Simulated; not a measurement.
# Se_N in Al3GaN4 (Pm): charge-transition levels and formation energies, part 2 of 2

Charge states of Se_N in Al3GaN4 (Pm), set against the band edges. Model: a cell of 32 host atoms with 1 N taken out and 1 Se put in.

Place-levels on r2SCAN runs: charge-transition levels and formation energies with image-charge correction and potential alignment at the atomic sites; PAW set soft_1.

So far. Step 4 (place-levels, r2SCAN, k-mesh 1x1x1 Gamma): Under r2SCAN the gap is 4.14 eV, (+1/0) 3.63 eV; the stage before (r2SCAN, at other k-points) gave a gap of 4.14 eV and levels within 0.27 eV of these. Step 5 (Levels against the band edges, r2SCAN, k-mesh 1x1x1 …): Under r2SCAN the gap is 4.14 eV, (+1/0) 4.02 eV; the stage before (r2SCAN, at other k-points) gave a gap of 4.14 eV and levels within 0.39 eV of these.

### 6. Placing the levels, r2SCAN, k-mesh 1x1x1 zone corner

The energy is taken again at a 1×1×1 shifted mesh, on the same structure.

qp1.s2/input.yaml

```yaml
crystal:
  checkpoint: "../qp1.relax.run"
  host: checkpoint
total_charge: 1
basis:
  ecutwfc: 500
  xc_grid: 2
hamiltonian:
  xc: r2scan
  pseudopotentials: { kind: paw, paw: { folder: soft_1 } }
kpoints:
  mp_grid: { grid: [1, 1, 1], shift: [0.5, 0.5, 0.5] }
scf:
  occupations: { method: fermi_dirac, width: 0.01 }
  max_iter: 100
output:
  forces: true
  eigenvalues: true
  charged_corrections:
    epsilon: [4.98, 4.78, 4.79]
    static_epsilon: [9.91, 8.59, 8.63]
    defect_position: [0.662926, 0.474628, 0.811702]
checkpoint:
  read: "../qp1.relax.run"
  write: "../qp1.s2.run"
  compress: false
  write_wavefunctions: false
  write_every: 100000
```

The job ended after 3.5 s (4 threads of Intel Xeon Platinum 8488C (Sapphire Rapids), shared host; peak memory 0.87 GiB).

levels.s2.yaml

```yaml
host:
  run: host.s2.run
  levels_from: { run: edges.s2.run }
states: [q0_M1.s2.run, qp1.s2.run]
geometry_from:
  q0_M1.s2.run: q0_M1.relax.run
  qp1.s2.run: qp1.relax.run
  host.s2.run: host.relax.run
chemical_potentials:
  "N":
    energy: -384.814403
    dataset: "<sha256 of the dataset>"
  Se:
    energy: -5478.140172
    dataset: "<sha256 of the dataset>"
```

Run with:

```sh
> dft place-levels levels.s2.yaml -- --threads 4 --pin off --max-ram 15073MiB
```

Numbers of over 12 decimals in the logs are rounded to 6 here.

Log:

```text
(+1/0) 3.720 eV above the valence edge, 0.424 eV under the conduction edge
formation energy of charge +1: +2.304 eV with the Fermi level at the valence edge
formation energy of charge 0: +6.024 eV with the Fermi level at the valence edge
[...]
[... the lines on each state left out ...]
```

The job ended after 0.13 s (4 threads).

Under r2SCAN the gap is 4.14 eV, (+1/0) 3.72 eV; the stage before (r2SCAN, at other k-points) gave a gap of 4.14 eV and levels within 0.30 eV of these.

### 7. Levels against the band edges, r2SCAN, k-mesh 2x2x2 Gamma

The energy is taken again at a 2×2×2 Γ-centred mesh, on the same structure.

qp1.s3/input.yaml, as its differences from qp1.s2/input.yaml of step 6:

```diff
@@ -11,3 +11,3 @@
 kpoints:
-  mp_grid: { grid: [1, 1, 1], shift: [0.5, 0.5, 0.5] }
+  mp_grid: { grid: [2, 2, 2] }
 scf:
@@ -24,3 +24,3 @@
   read: "../qp1.relax.run"
-  write: "../qp1.s2.run"
+  write: "../qp1.s3.run"
   compress: false
```

Wall time 6 s (4 threads); peak memory 1.7 GiB.

levels.s3.yaml

```yaml
host:
  run: host.s3.run
  levels_from: { run: edges.s3.run }
states: [q0_M1.s3.run, qp1.s3.run]
geometry_from:
  q0_M1.s3.run: q0_M1.relax.run
  qp1.s3.run: qp1.relax.run
  host.s3.run: host.relax.run
chemical_potentials:
  "N":
    energy: -384.814403
    dataset: "<sha256 of the dataset>"
  Se:
    energy: -5478.140172
    dataset: "<sha256 of the dataset>"
```

Run with:

```sh
> dft place-levels levels.s3.yaml -- --threads 4 --pin off --max-ram 15073MiB
```

Log:

```text
(+1/0) 3.893 eV above the valence edge, 0.250 eV under the conduction edge
formation energy of charge +1: +1.982 eV with the Fermi level at the valence edge
formation energy of charge 0: +5.876 eV with the Fermi level at the valence edge
[...]
[... the lines on each state left out ...]
```

Wall time 0.13 s (4 threads).

Under r2SCAN the gap is 4.14 eV, (+1/0) 3.89 eV; the stage before (r2SCAN, at other k-points) gave a gap of 4.14 eV and levels within 0.17 eV of these.

### 8. Levels against the band edges, r2SCAN, k-mesh 3x3x3 Gamma

The energy is taken again at a 3×3×3 Γ-centred mesh, on the same structure.

qp1.s4/input.yaml, as its differences from qp1.s3/input.yaml of step 7:

```diff
@@ -11,3 +11,3 @@
 kpoints:
-  mp_grid: { grid: [2, 2, 2] }
+  mp_grid: { grid: [3, 3, 3] }
 scf:
@@ -24,3 +24,3 @@
   read: "../qp1.relax.run"
-  write: "../qp1.s3.run"
+  write: "../qp1.s4.run"
   compress: false
```

The job ended after 17 s (4 threads; peak memory 1.7 GiB; 63 s of CPU time).

levels.s4.yaml

```yaml
host:
  run: host.s4.run
  levels_from: { run: edges.s4.run }
states: [q0_M1.s4.run, qp1.s4.run]
geometry_from:
  q0_M1.s4.run: q0_M1.relax.run
  qp1.s4.run: qp1.relax.run
  host.s4.run: host.relax.run
chemical_potentials:
  "N":
    energy: -384.814403
    dataset: "<sha256 of the dataset>"
  Se:
    energy: -5478.140172
    dataset: "<sha256 of the dataset>"
```

Run with:

```sh
> dft place-levels levels.s4.yaml -- --threads 4 --pin off --max-ram 15073MiB
```

Log:

```text
(+1/0) 3.903 eV above the valence edge, 0.241 eV under the conduction edge
formation energy of charge +1: +1.968 eV with the Fermi level at the valence edge
formation energy of charge 0: +5.871 eV with the Fermi level at the valence edge
[...]
[... the lines on each state left out ...]
```

Run time: 0.13 s. Hardware: 4 threads.

Under r2SCAN the gap is 4.14 eV, (+1/0) 3.90 eV; the stage before (r2SCAN, at other k-points) gave a gap of 4.14 eV and levels within 0.01 eV of these.

### 9. Side by side

Levels between neighbouring charges, in eV above each run's own valence top:

|  | gap (eV) | (+1/0) | CPU time a state at this stage (restarts are quicker than cold starts) |
| --- | --- | --- | --- |
| r2SCAN, 2×2×2 shifted mesh | 4.14 | 3.90 | 44 s |
| k-mesh 1x1x1 Gamma | 4.14 | 3.63 | 17 s |
| k-mesh 1x1x1 quarter point | 4.14 | 4.02 | 22 s |
| k-mesh 1x1x1 zone corner | 4.14 | 3.72 | 17 s |
| k-mesh 2x2x2 Gamma | 4.14 | 3.89 | 44 s |
| k-mesh 3x3x3 Gamma | 4.14 | 3.90 | 2.2 min |

Cost of the single points in the series (mean over the states), on Intel Xeon Platinum 8488C (Sapphire Rapids), shared host:

| setting | threads | wall time | peak memory (GiB) | SCF cycles | plane waves |
| --- | --- | --- | --- | --- | --- |
| k-mesh 1x1x1 Gamma | 4 | 5.1 s | 0.92 | 10 | 8651 |
| k-mesh 1x1x1 quarter point | 4 | 6.3 s | 1.2 | 10 | 8651 |
| k-mesh 1x1x1 zone corner | 4 | 5 s | 1.1 | 10 | 8651 |
| k-mesh 2x2x2 Gamma | 4 | 12 s | 2.1 | 6 | 8651 |
| k-mesh 3x3x3 Gamma | 4 | 35 s | 2.3 | 7 | 8651 |

### 10. Summary of results

```yaml
gap_of_the_host: 4.14 eV (r2SCAN)
level_plus_1_over_0: 3.90 eV above the valence top
lowest_of_the_charges_placed_just_above_the_valence_top_0p02_ev: +1
lowest_of_the_charges_placed_just_below_the_conduction_bottom_0p02_ev: 0
lowest_formation_energy_at_mid_gap_of_the_charges_run_elemental_references: 4.05 eV
```

**Reading.** Of the charges placed (0 and +1), the lowest changes at 3.90 eV (+1/0) above the valence top, in a gap of 4.14 eV. (+1/0) lies nearer to a band edge than the share of the finite-size correction in it (0.87 eV), and that correction holds for a localised charge alone. Charges above +1 and below 0 were not placed, so these runs say nothing of levels that involve them. States placed: +1 at 0 μB; 0 at 1 μB. Other spin states or structures, where not listed, weren't placed. Against the last setting (k-mesh 3x3x3 Gamma) the levels differ by up to 0.27 eV at k-mesh 1x1x1 Gamma, 0.12 eV at k-mesh 1x1x1 quarter point, 0.18 eV at k-mesh 1x1x1 zone corner, 0.01 eV at k-mesh 2x2x2 Gamma; coarse members of the series are not the defect's levels. Se is taken at its element; compounds, which aren't counted here, bound the chemical potentials and would shift these formation energies. Keep in mind: the images are only 6.2 Å apart; r2SCAN makes the gap too small and tends to spread out bound carriers; where a gas molecule sets a chemical potential or the host's formation energy, its binding is uncorrected.

[Logs are printed without paths, hosts, clocks, repeated set-up lines and the standing remarks that a program may print on its own settings, such as how far it seeks lower states.]

[Hosts, paths, dates, database ids (printed as entryN), source tags and the programs' standing remarks are cut or masked in the printed files.]

[Where a table of states has a column of steps, it counts the stored structures, which are thinned; the runs took as many ionic steps or more.]

[A defect's name tells the site on which it was built; relaxed atoms can leave that site.]

[For some hosts the program warned that the k-mesh of the response run may be too coarse for force constants and the static dielectric constant; such warnings are not shown here.]
